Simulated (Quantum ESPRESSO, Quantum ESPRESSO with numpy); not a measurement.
# BeSe: Seebeck coefficient, 300 K against p-type doping, fitted and tested on a withheld row

The database entry behind the starting cell differs from later determinations by our own check (about 1.3 % short), so it need not match the best structure at ambient conditions.

System: BeSe, 1 Be and 1 Se in the cell, space group F-43m. Cell as run: a = 3.595, b = 3.595, c = 3.595 Å, angles 60.0, 60.0, 60.0°, 2 atoms. From the study “Carriers in BeSe”.

Method: DFT LDA, scalar-relativistic, plane waves, GBRV ultrasoft pseudopotentials (Quantum ESPRESSO 7.5). Settings shared by all rows: cutoff 45 Ry. The valence top is 3-fold degenerate, so holes have several branches whose masses depend on direction. Spin–orbit coupling, left out here, would split a branch off, which lowers the hole density of states and the p-type Seebeck coefficient. Semilocal functionals usually give gaps that are too small, and light masses that are too light along with them. Spin–orbit coupling is left out, which can shift and split bands of the heavier elements.

Mean of the diagonal.

Results; the value marked ? is withheld:

```csv
p-type doping (cm⁻³),"Seebeck coefficient, 300 K (μV/K)"
1.000e17,773.6
1.000e18,575.2
3.000e18,480.8
1.000e19,?
3.000e19,284.9
1.000e20,186.3
3.000e20,105.5
1.000e21,51.0
```

Fit the rows given and predict the Seebeck coefficient, 300 K at p-type doping = 1.000e19 cm⁻³.

**Law.** For a non-degenerate semiconductor the Seebeck coefficient moves by (k/e) ln 10 = 198 μV/K for each decade of carriers, a straight line in log10 n. Only rows with |S| over 200 μV/K (a picked bound, near the onset of degeneracy) and past any maximum of |S| are used. In symbols, S = c0 + c1 log10 n, with Seebeck coefficient, 300 K in μV/K.

**Fit.** Least squares on 4 rows: the means are 18.2385 for log10 n and 528.625 for the value; the sums about the means are Sxx = 3.18153 and Sxy = -627.769. So c1 = Sxy/Sxx = -197.317 and c0 = 528.625 − c1 × 18.2385 = 4127.39.

```csv
p-type doping (cm⁻³),log10 n,computed,fit,computed − fit
1.000e17,17,773.6,773.00,0.60
1.000e18,18,575.2,575.68,-0.48
3.000e18,18.477,480.8,481.56,-0.76
3.000e19,19.477,284.9,284.25,0.65
```

The slope is -197 μV/K a decade, 99 % of the non-degenerate 198.

**Prediction.** At p-type doping = 1.000e19 cm⁻³, log10 n = 19, so the law predicts 378.37 μV/K. The computed value is 377.8 μV/K, 0.57 below the prediction (0.1 % of it). The row lies between fitted rows, so this is an interpolation. The miss is about equal to the rms residual of the fit, 0.63.

Wall times in the study that this comes from, which may hold more runs than are used here (Quantum ESPRESSO's pw.x, LDA, BeSe, 2 atoms, cutoff 45 Ry), all on 4 MPI ranks of Arm Neoverse V1, shared host:

| run | k-mesh | dense mesh | runs | wall time |
| --- | --- | --- | --- | --- |
| SCF | 6×6×6 | – | 1 | 1.9 s |
| cell relaxation | 8×8×8 | – | 1 | 10 s |
| SCF | 8×8×8 | – | 1 | 2.9 s |
| states at fixed density | 22×22×22 | 22×22×22 | 1 | 32 s |
| bands at fixed density | – | – | 2 | 5.4 to 9.6 s each |

Each time is that of one step. Some steps read the files of earlier runs, which need not all be listed here.

[Launcher and loader lines and one remark on files are left out of these logs.]

[Logs are printed without paths, hosts, clocks, repeated set-up lines and the standing remarks that a program may print on its own settings, such as how far it seeks lower states.]

[Hosts, paths, dates, database ids (printed as entryN), source tags and the programs' standing remarks are cut or masked in the printed files.]
